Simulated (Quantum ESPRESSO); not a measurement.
# Angle-resolved view of trilayer T-MgBr2, part 3 of 5

Wanted: the bands by layer, the work function or ionisation potential, and valence spectra of trilayer T-MgBr2.

Quantum ESPRESSO 7.5; DFT, PBEsol, plane waves, ultrasoft GBRV pseudopotentials, scalar-relativistic (the session's first sound run).

So far, gap on the k-mesh (eV): step 2 (relaxing the atoms) 4.55; step 3 (self-consistent run) 4.54.

## Step 5: Bands by layer

The bands are solved at chosen points on the fixed potential, and their plane-wave coefficients give each state's share by layer.

bands.in

```
&control
  calculation = 'bands'
  prefix = 'pes'
  outdir = './tmp'
  pseudo_dir = './pp'
  verbosity = 'high'
/
&system
  ibrav = 0
  nat = 9
  ntyp = 2
  ecutwfc = 40.0
  ecutrho = 200.0
  occupations = 'smearing'
  nbnd = 50
  smearing = 'fd'
  degauss = 0.00147
/
&electrons
  conv_thr = 5.4e-08
  mixing_beta = 0.3
  electron_maxstep = 120
  mixing_mode = 'local-TF'
  diago_full_acc = .true.
/
ATOMIC_SPECIES
Br 79.9040 br_pbesol_v1.4.uspp.F.UPF
Mg 24.3050 mg_pbesol_v1.4.uspp.F.UPF
CELL_PARAMETERS angstrom
 3.810000230 0.000000000 0.000000000
 -1.905000110 3.299555450 0.000000000
 0.000000000 0.000000000 30.650000220
ATOMIC_POSITIONS crystal
Br 0.333333330 0.666666670 0.753130110
Mg 0.000000000 0.000000000 0.704104920
Br 0.666666670 0.333333330 0.655192750
Br 0.333333330 0.666666670 0.548940730
Mg 0.000000000 0.000000000 0.500000000
Br 0.666666670 0.333333330 0.451059270
Br 0.333333330 0.666666670 0.344807250
Mg 0.000000000 0.000000000 0.295895080
Br 0.666666670 0.333333330 0.246869890
K_POINTS crystal
48
 0.33333333 0.33333333 0.00000000 1
 0.31666667 0.31666667 0.00000000 1
 0.30000000 0.30000000 0.00000000 1
 0.28333333 0.28333333 0.00000000 1
 0.26666667 0.26666667 0.00000000 1
 0.25000000 0.25000000 0.00000000 1
 ! [... 40 more points ...]
 0.36666667 0.26666667 0.00000000 1
 0.35000000 0.30000000 0.00000000 1
```

Launch:

```console
$ OMP_NUM_THREADS=1 mpirun -n 4 pw.x -nk 4 -in bands.in > bands.out
```

The program printed:

```text
[banner, memory and clock lines left out]
Program PWSCF v.7.5 starts

          URL

     Atomic positions and unit cell read from directory:
     ./tmp/pes.save/

     Message from routine setup:
     using ibrav=0 with symmetry is DISCOURAGED, use correct ibrav instead

     G-vector sticks info

     bravais-lattice index     =            0
     lattice parameter (alat)  =       7.1999  a.u.
     unit-cell volume          =    2600.2046 (a.u.)^3
     number of atoms/cell      =            9
     number of atomic types    =            2
     number of electrons       =        72.00
     number of Kohn-Sham states=           50
     kinetic-energy cutoff     =      40.0000  Ry
     charge density cutoff     =     200.0000  Ry
     Exchange-correlation= SLA  PW   PSX  PSC
                           (   1   4  10   8   0   0   0)

     celldm(1)=   7.199857  celldm(2)=   0.000000  celldm(3)=   0.000000
     celldm(4)=   0.000000  celldm(5)=   0.000000  celldm(6)=   0.000000

     crystal axes: (cart. coord. in units of alat)
               a(1) = (   1.000000   0.000000   0.000000 )
               a(2) = (  -0.500000   0.866025   0.000000 )
               a(3) = (   0.000000   0.000000   8.044619 )

     reciprocal axes: (cart. coord. in units 2 pi/alat)
               b(1) = (  1.000000  0.577351 -0.000000 )
               b(2) = (  0.000000  1.154701  0.000000 )
               b(3) = (  0.000000 -0.000000  0.124307 )

     PseudoPot. # 1 for Br read from file:
     ./pp/br_pbesol_v1.4.uspp.F.UPF
     Pseudo is Ultrasoft + core correction, Zval =  7.0
     Generated by new atomic code, or converted to UPF format
     Using radial grid of  879 points,  6 beta functions with:
                l(1) =   0
                l(2) =   0
                l(3) =   1
                l(4) =   1
                l(5) =   2
                l(6) =   2
     Q(r) pseudized with  8 coefficients,  rinner =    1.200   1.200   1.200
                                                       1.200   1.200

     PseudoPot. # 2 for Mg read from file:
     ./pp/mg_pbesol_v1.4.uspp.F.UPF
     Pseudo is Ultrasoft, Zval = 10.0
     Generated by new atomic code, or converted to UPF format
     Using radial grid of  821 points,  7 beta functions with:
                l(1) =   0
                l(2) =   0
                l(3) =   0
                l(4) =   1
                l(5) =   1
                l(6) =   2
                l(7) =   2
     Q(r) pseudized with  8 coefficients,  rinner =    1.200   1.200   1.200
                                                       1.200   1.200

     atomic species   valence    mass     pseudopotential
     Br                7.00    79.90400     Br( 1.00)
     Mg               10.00    24.30500     Mg( 1.00)

     12 Sym. Ops., with inversion, found

                                    s                        frac. trans.

      isym =  1     identity

 cryst.   s( 1) = (     1          0          0      )
                  (     0          1          0      )
                  (     0          0          1      )

 cart.    s( 1) = (  1.0000000  0.0000000  0.0000000 )
                  (  0.0000000  1.0000000  0.0000000 )
                  (  0.0000000  0.0000000  1.0000000 )

      isym =  2     180 deg rotation - cart. axis [1,0,0]

 cryst.   s( 2) = (     1          0          0      )
                  (    -1         -1          0      )
                  (     0          0         -1      )

 cart.    s( 2) = (  1.0000000 -0.0000000  0.0000000 )
                  (  0.0000000 -1.0000000  0.0000000 )
                  (  0.0000000  0.0000000 -1.0000000 )

      isym =  3     120 deg rotation - cryst. axis [0,0,1]

 cryst.   s( 3) = (     0          1          0      )
                  (    -1         -1          0      )
                  (     0          0          1      )

 cart.    s( 3) = ( -0.5000000 -0.8660258  0.0000000 )
                  (  0.8660250 -0.5000000  0.0000000 )
                  (  0.0000000  0.0000000  1.0000000 )

      isym =  4     120 deg rotation - cryst. axis [0,0,-1]

 cryst.   s( 4) = (    -1         -1          0      )
                  (     1          0          0      )
                  (     0          0          1      )

 cart.    s( 4) = ( -0.5000000  0.8660258  0.0000000 )
                  ( -0.8660250 -0.5000000  0.0000000 )
                  (  0.0000000  0.0000000  1.0000000 )

      isym =  5     180 deg rotation - cryst. axis [0,1,0]

 cryst.   s( 5) = (    -1         -1          0      )
[...]
cart.    s( 5) = ( -0.5000000 -0.8660258  0.0000000 )
[...]
isym =  6     180 deg rotation - cryst. axis [1,1,0]

 cryst.   s( 6) = (     0          1          0      )
[...]
cart.    s( 6) = ( -0.5000000  0.8660258  0.0000000 )
[...]
isym =  7     inversion

 cryst.   s( 7) = (    -1          0          0      )
[...]
cart.    s( 7) = ( -1.0000000 -0.0000000  0.0000000 )
[...]
isym =  8     inv. 180 deg rotation - cart. axis [1,0,0]

 cryst.   s( 8) = (    -1          0          0      )
[...]
cart.    s( 8) = ( -1.0000000  0.0000000  0.0000000 )
[...]
isym =  9     inv. 120 deg rotation - cryst. axis [0,0,1]

 cryst.   s( 9) = (     0         -1          0      )
[...]
cart.    s( 9) = (  0.5000000  0.8660258  0.0000000 )
[...]
isym = 10     inv. 120 deg rotation - cryst. axis [0,0,-1]

 cryst.   s(10) = (     1          1          0      )
[...]
cart.    s(10) = (  0.5000000 -0.8660258  0.0000000 )
[...]
isym = 11     inv. 180 deg rotation - cryst. axis [0,1,0]

 cryst.   s(11) = (     1          1          0      )
                  (     0         -1          0      )
                  (     0          0          1      )

 cart.    s(11) = (  0.5000000  0.8660258  0.0000000 )
                  (  0.8660250 -0.5000000  0.0000000 )
                  (  0.0000000  0.0000000  1.0000000 )

      isym = 12     inv. 180 deg rotation - cryst. axis [1,1,0]

 cryst.   s(12) = (     0         -1          0      )
                  (    -1          0          0      )
                  (     0          0          1      )

 cart.    s(12) = (  0.5000000 -0.8660258  0.0000000 )
                  ( -0.8660250 -0.5000000  0.0000000 )
                  (  0.0000000  0.0000000  1.0000000 )

   Cartesian axes

     site n.     atom                  positions (alat units)
         1        Br     tau(   1) = (  -0.0000000   0.5773500   6.0586448  )
[...]
k(   11) = (   0.1666667   0.2886753   0.0000000), wk =   0.0416667
        k(   12) = (   0.1500000   0.2598077   0.0000000), wk =   0.0416667
        k(   13) = (   0.1333333   0.2309402   0.0000000), wk =   0.0416667
        k(   14) = (   0.1166667   0.2020727   0.0000000), wk =   0.0416667
        k(   15) = (   0.1000000   0.1732052   0.0000000), wk =   0.0416667
        k(   16) = (   0.0833333   0.1443376   0.0000000), wk =   0.0416667
[...]
cryst. coord.
[...]
k(   41) = (   0.4666667   0.0666667   0.0000000), wk =   0.0416667
        k(   42) = (   0.4500000   0.1000000   0.0000000), wk =   0.0416667
        k(   43) = (   0.4333333   0.1333333   0.0000000), wk =   0.0416667
        k(   44) = (   0.4166667   0.1666667   0.0000000), wk =   0.0416667
        k(   45) = (   0.4000000   0.2000000   0.0000000), wk =   0.0416667
        k(   46) = (   0.3833333   0.2333333   0.0000000), wk =   0.0416667
        k(   47) = (   0.3666667   0.2666667   0.0000000), wk =   0.0416667
        k(   48) = (   0.3500000   0.3000000   0.0000000), wk =   0.0416667

     Dense  grid:   124149 G-vectors     FFT dimensions: (  36,  36, 270)

     Smooth grid:    89075 G-vectors     FFT dimensions: (  30,  30, 240)

     Dynamical RAM for                 wfc:       8.47 MB

     Dynamical RAM for     wfc (w. buffer):       8.47 MB

     Dynamical RAM for           str. fact:       3.79 MB

     Dynamical RAM for           local pot:       0.00 MB

     Dynamical RAM for          nlocal pot:      27.97 MB

     Dynamical RAM for                qrad:       3.03 MB

     Dynamical RAM for          rho,v,vnew:      13.69 MB

     Dynamical RAM for           G-vectors:       7.78 MB

     Dynamical RAM for          h,s,v(r/c):       0.46 MB

     Dynamical RAM for          <psi|beta>:       0.13 MB

     Dynamical RAM for                 psi:      16.95 MB

     Dynamical RAM for                hpsi:      16.95 MB

     Dynamical RAM for                spsi:      16.95 MB

     Dynamical RAM for      wfcinit/wfcrot:      17.01 MB

     Dynamical RAM for           addusdens:     101.35 MB

     The potential is recalculated from file :
     ./tmp/pes.save/charge-density

     negative rho (up, down):  1.044E-04 0.000E+00
     Starting wfcs are   39 randomized atomic wfcs +   11 random wfcs

     Band Structure Calculation
     Davidson diagonalization with overlap

     Computing kpt #:     1  of    12 on this pool
     c_bands:  2 eigenvalues not converged

     Computing kpt #:     2  of    12 on this pool
     c_bands:  1 eigenvalues not converged

     Computing kpt #:     3  of    12 on this pool
     c_bands:  3 eigenvalues not converged

     Computing kpt #:     4  of    12 on this pool
     c_bands:  2 eigenvalues not converged

     Computing kpt #:     5  of    12 on this pool
     c_bands:  2 eigenvalues not converged

     Computing kpt #:     6  of    12 on this pool
     c_bands:  2 eigenvalues not converged

     Computing kpt #:     7  of    12 on this pool
     c_bands:  3 eigenvalues not converged

     Computing kpt #:     8  of    12 on this pool
     c_bands:  3 eigenvalues not converged

     Computing kpt #:     9  of    12 on this pool
     c_bands:  1 eigenvalues not converged

     Computing kpt #:    10  of    12 on this pool
     c_bands:  1 eigenvalues not converged

     Computing kpt #:    11  of    12 on this pool
     c_bands:  1 eigenvalues not converged

     Computing kpt #:    12  of    12 on this pool
     c_bands:  1 eigenvalues not converged

     ethr =  7.50E-11,  avg # of iterations =115.5

     End of band structure calculation

          k = 0.3333 0.5774 0.0000 ( 11127 PWs)   bands (ev):

   -75.0778 -75.0743 -75.0743 -42.0363 -42.0363 -42.0351 -42.0327 -42.0327
   -42.0327 -42.0327 -42.0313 -42.0313 -14.2451 -14.2451 -14.2436 -14.2436
   -14.2200 -14.2200  -4.3521  -4.2777  -4.2098  -3.8999  -3.8999  -3.7652
    -3.7652  -3.6313  -3.6313  -3.2233  -3.1019  -2.9991  -2.1962  -2.1962
    -1.9668  -1.9668  -1.7622  -1.7622   4.7913   5.1034   5.4238   6.3654
     6.3654   6.7858   6.7858   7.2944   7.2944   7.8262   7.9732   8.5068
     8.6114   8.6335

          k = 0.3167 0.5485 0.0000 ( 11137 PWs)   bands (ev):

   -75.0778 -75.0743 -75.0743 -42.0364 -42.0361 -42.0351 -42.0329 -42.0329
   -42.0326 -42.0326 -42.0313 -42.0313 -14.2643 -14.2552 -14.2515 -14.2297
   -14.2146 -14.2145  -4.3617  -4.2969  -4.2481  -3.9118  -3.8528  -3.7720
    -3.7377  -3.6432  -3.6060  -3.1924  -3.0719  -2.9693  -2.2660  -2.1307
    -2.0117  -1.9225  -1.7884  -1.7363   4.7988   5.1002   5.4012   6.3251
     6.4105   6.7409   6.8221   7.2708   7.2864   7.7783   7.9335   8.4579
     8.5350   8.5951

          k = 0.3000 0.5196 0.0000 ( 11131 PWs)   bands (ev):

   -75.0778 -75.0743 -75.0743 -42.0365 -42.0359 -42.0351 -42.0330 -42.0330
   -42.0324 -42.0324 -42.0314 -42.0314 -14.2909 -14.2770 -14.2699 -14.2207
   -14.2060 -14.2045  -4.3793  -4.3336  -4.3131  -3.9430  -3.8272  -3.7155
    -3.7120  -3.6191  -3.5407  -3.1122  -2.9942  -2.8913  -2.3393  -2.1093
[...]
8.3841   8.4883

          k = 0.2833 0.4907 0.0000 ( 11115 PWs)   bands (ev):

[...]
8.2994   8.3224

          k = 0.2667 0.4619 0.0000 ( 11113 PWs)   bands (ev):

[...]
8.1424   8.2780

          k = 0.2500 0.4330 0.0000 ( 11115 PWs)   bands (ev):

[...]
8.0186   8.1981

          k = 0.2333 0.4041 0.0000 ( 11099 PWs)   bands (ev):

[...]
7.9422   8.0269

          k = 0.2167 0.3753 0.0000 ( 11105 PWs)   bands (ev):

[...]
7.7743   7.8160

          k = 0.2000 0.3464 0.0000 ( 11091 PWs)   bands (ev):

[...]
7.5144   7.6117

          k = 0.1833 0.3175 0.0000 ( 11075 PWs)   bands (ev):

[...]
7.2582   7.4976

          k = 0.1667 0.2887 0.0000 ( 11089 PWs)   bands (ev):

[...]
7.1929   7.5198

          k = 0.1500 0.2598 0.0000 ( 11101 PWs)   bands (ev):

[...]
7.2146   7.4881

          k = 0.1333 0.2309 0.0000 ( 11113 PWs)   bands (ev):

[...]
7.2098   7.5346

          k = 0.1167 0.2021 0.0000 ( 11117 PWs)   bands (ev):

[...]
7.2447   7.6460

          k = 0.1000 0.1732 0.0000 ( 11127 PWs)   bands (ev):

[...]
k = 0.0833 0.1443 0.0000 ( 11127 PWs)   bands (ev):

[...]
k = 0.4667 0.3464 0.0000 ( 11130 PWs)   bands (ev):

[...]
7.9852   8.1313

          k = 0.4500 0.3753 0.0000 ( 11122 PWs)   bands (ev):

[...]
7.8304   8.0940

          k = 0.4333 0.4041 0.0000 ( 11130 PWs)   bands (ev):

[...]
7.7839   7.8834

          k = 0.4167 0.4330 0.0000 ( 11112 PWs)   bands (ev):

[...]
7.7020   7.8851

          k = 0.4000 0.4619 0.0000 ( 11114 PWs)   bands (ev):

[...]
7.9180   8.0577

          k = 0.3833 0.4907 0.0000 ( 11132 PWs)   bands (ev):

[...]
8.1937   8.2976

          k = 0.3667 0.5196 0.0000 ( 11127 PWs)   bands (ev):

[...]
-2.0207  -1.9047  -1.7996  -1.7236   4.8059   5.0652   5.3028   6.3227
     6.4335   6.7570   6.7583   7.1930   7.2003   7.5590   7.6841   8.1514
     8.4230   8.5310

          k = 0.3500 0.5485 0.0000 ( 11143 PWs)   bands (ev):

   -75.0778 -75.0743 -75.0743 -42.0364 -42.0361 -42.0351 -42.0329 -42.0329
   -42.0326 -42.0326 -42.0313 -42.0313 -14.2624 -14.2538 -14.2503 -14.2309
   -14.2155 -14.2154  -4.3655  -4.3015  -4.2535  -3.9187  -3.8372  -3.7834
    -3.7254  -3.6489  -3.6050  -3.1905  -3.0702  -2.9689  -2.2572  -2.1376
    -2.0070  -1.9272  -1.7858  -1.7393   4.7966   5.0961   5.3940   6.3663
     6.3732   6.7640   6.7967   7.2729   7.2780   7.7475   7.9043   8.4108
     8.5534   8.6244

     XML data file, pseudopotentials, collected wavefunctions

                                        0.00s GPU  (    1524 calls)
```

Run time: 4 min. Hardware: 4 MPI ranks of Arm Neoverse V2, shared host.

A(k,E), total over k along the path and E. Zero: valence-band maximum.

Ten even steps from '0' (0.0 eV⁻¹) to '9' (13.1 eV⁻¹), each cell a mean:
```
111223445221112221111233333111
111122211310001332222233320011
111111122123332123321000012221
000000000211111210012333320000
000000000011111000000000000000
000000000000000000000000000000
000000000000000000000000000000
000000000000000000000000000000
000000000000000000000000000000
000000000000000000000000000000
000000000000000000000000000000
000000000000000000000000000000
000000112346765432100000000000
444444678899899976666666654444
323465334531112445444555543333
333333343100000023222222245333
554333310000000001321000001455
544443332222222223344333333345
011100000001111000002333333210
000000000000000000000000000000
000000000000000000000000000000
000000000000000000000000000000
```
Columns: k along the path (Å⁻¹) from 0 to 2.60; rows upwards: E (eV) from -5.48 to 7.55.

A(k,E), top over k along the path and E. Zero: valence-band maximum.

Ten even steps from '0' (0.01 eV⁻¹) to '9' (2.48 eV⁻¹), each cell a mean:
```
111225666432223332112344443110
211223211210101333333333320012
222211133122222123331000013322
000000001221112210012333320000
000000000012221000000000000000
000000000000000000000000000000
000000000000000000000000000000
000000000000000000000000000000
000000000000000000000000000000
000000000000000000000000000000
000000000000000000000000000000
000000000000000000000000000000
000000012346764322100000000000
444434678899899976666666654444
333565335531112445444556644333
333333442000000023222221245433
555433210000000001321000001455
544443333333233333344333333445
011100000001110000002333333210
000000000000000000000000000000
000000000000000000000000000000
000000000000000000000000000000
```
Columns: k along the path (Å⁻¹) from 0 to 2.60; rows upwards: E (eV) from -5.48 to 7.55.

A(k,E), middle over k along the path and E. Zero: valence-band maximum.

Ten even steps from '0' (0.01 eV⁻¹) to '9' (3.84 eV⁻¹), each cell a mean:
```
111122233000000011101122222111
111122211210001322222222220011
111111122123332123321110012211
000000000111211110012333320000
000000000011011000000000000000
000000000000000000000000000000
000000000000000000000000000000
000000000000000000000000000000
000000000000000000000000000000
000000000000000000000000000000
000000000000000000000000000000
000000000000000000000000000000
000000112357875432100000000000
334334677899899876666666654333
322455434531112445455555543323
333333343100000023222222245333
554333310000000001321000001455
654443332211111222343333333346
111100000011111000002333333211
000000000000000000000000000000
000000000000000000000000000000
000000000000000000000000000000
```
Columns: k along the path (Å⁻¹) from 0 to 2.60; rows upwards: E (eV) from -5.48 to 7.55.

Peaks of A(k,E) at the labelled points: for each region the eleven nearest the zero at most, each over 6 % of that point's highest, and the highest may be left out; weight and spread sum the levels within three half widths or 0.3 eV, so near peaks share levels. Peaks of the spectral function, the first 40 of 93 rows:

```csv
point,weight on,E (eV),A (1/eV),weight near the peak,rms spread of levels (eV)
K,total,-3,9.18,3,0.058
K,total,-2.62,11.51,6,0.11
K,total,-2.5,12.6,6,0.11
K,total,-2.38,11.38,6,0.11
K,total,-1.94,6.488,3,0.092
K,total,-1.82,7.24,3,0.092
K,total,-0.92,9.271,4,0.115
K,total,-0.7,9.946,6,0.177
K,total,-0.5,9.349,4,0.102
K,total,6.06,4.31,1,0
K,total,6.38,4.506,1,0
K,top,-3,1.945,0.582,0.05
K,top,-2.48,2.984,1.194,0.095
K,top,-2.38,2.475,1.194,0.095
K,top,-1.82,1.535,0.542,0.08
K,top,-0.92,1.652,0.915,0.11
K,top,-0.7,2.614,1.19,0.155
K,top,-0.5,1.476,0.857,0.095
K,top,6.06,0.72,0.155,0
K,top,6.38,1.488,0.35,0
K,top,6.7,0.918,0.203,0
K,middle,-3.08,2.708,0.953,0.07
K,middle,-2.94,2.515,0.953,0.07
K,middle,-2.62,4.394,1.814,0.132
K,middle,-2.36,3.697,1.814,0.132
K,middle,-1.94,2.288,0.93,0.112
K,middle,-1.72,2.142,0.93,0.112
K,middle,-0.92,3.171,0.783,0.043
K,middle,-0.48,3.313,0.838,0.037
K,middle,6.06,1.663,0.41,0
K,middle,6.7,1.709,0.418,0
Γ,total,-3.28,4.431,2,0.132
Γ,total,-3.02,4.626,3,0.231
Γ,total,-2.72,4.383,1,0
Γ,total,-1,4.677,1,0
Γ,total,-0.38,24,7,0.056
Γ,total,-0.04,27.02,9,0.129
Γ,total,4.54,4.215,1,0
Γ,total,4.92,4.361,1,0
Γ,total,5.4,4.336,1,0
```

States with weight above 0.08 nearest the zero at K of the zone, within the window kept, -3.5 to 7.6 eV (levels that the program groups as degenerate share a row):

```csv
E (eV),"weight, total","weight, top","weight, middle"
-2.94,1.00,0.18,0.41
-2.63,2.00,0.22,0.98
-2.49,2.00,0.56,0.04
-2.36,2.00,0.41,0.80
-1.95,1.00,0.15,0.47
-1.83,1.00,0.27,0.01
-1.73,1.00,0.13,0.45
-0.93,2.00,0.33,0.76
-0.70,2.00,0.58,0.03
-0.49,2.00,0.28,0.81
```

States with weight above 0.08 nearest the zero at Γ of the zone, within the window kept, -3.5 to 7.6 eV (levels that the program groups as degenerate share a row):

```csv
E (eV),"weight, total","weight, top","weight, middle"
-2.72,1.00,0.22,0.36
-1.00,1.00,0.18,0.31
-0.52,1.00,0.29,0.03
-0.41,2.00,0.17,1.15
-0.37,2.00,0.50,0.02
-0.34,2.00,0.36,0.74
-0.07,2.00,0.29,1.07
-0.05,1.00,0.14,0.39
-0.03,2.00,0.56,0.01
0.00,2.00,0.29,0.81
```

States with weight above 0.08 nearest the zero at M of the zone, within the window kept, -3.5 to 7.6 eV (levels that the program groups as degenerate share a row):

```csv
E (eV),"weight, total","weight, top","weight, middle"
-1.23,1.00,0.10,0.54
-1.17,1.00,0.27,0.01
-1.11,1.00,0.18,0.40
-1.06,1.00,0.22,0.33
-0.69,1.00,0.20,0.22
-0.61,1.00,0.27,0.07
-0.61,1.00,0.12,0.50
-0.55,1.00,0.16,0.48
-0.47,1.00,0.27,0.01
-0.40,1.00,0.12,0.45
```

(Part 3 of 5 ends here.)

[Logs are printed without paths, hosts, clocks, repeated set-up lines and the standing remarks that a program may print on its own settings, such as how far it seeks lower states.]

[Hosts, paths, dates, database ids (printed as entryN), source tags and the programs' standing remarks are cut or masked in the printed files.]

[Maps of the electrostatic potential energy from the unnamed code leave out the sawtooth potential of an applied field or a dipole correction, so their vacuum need not be flat; work functions include it.]
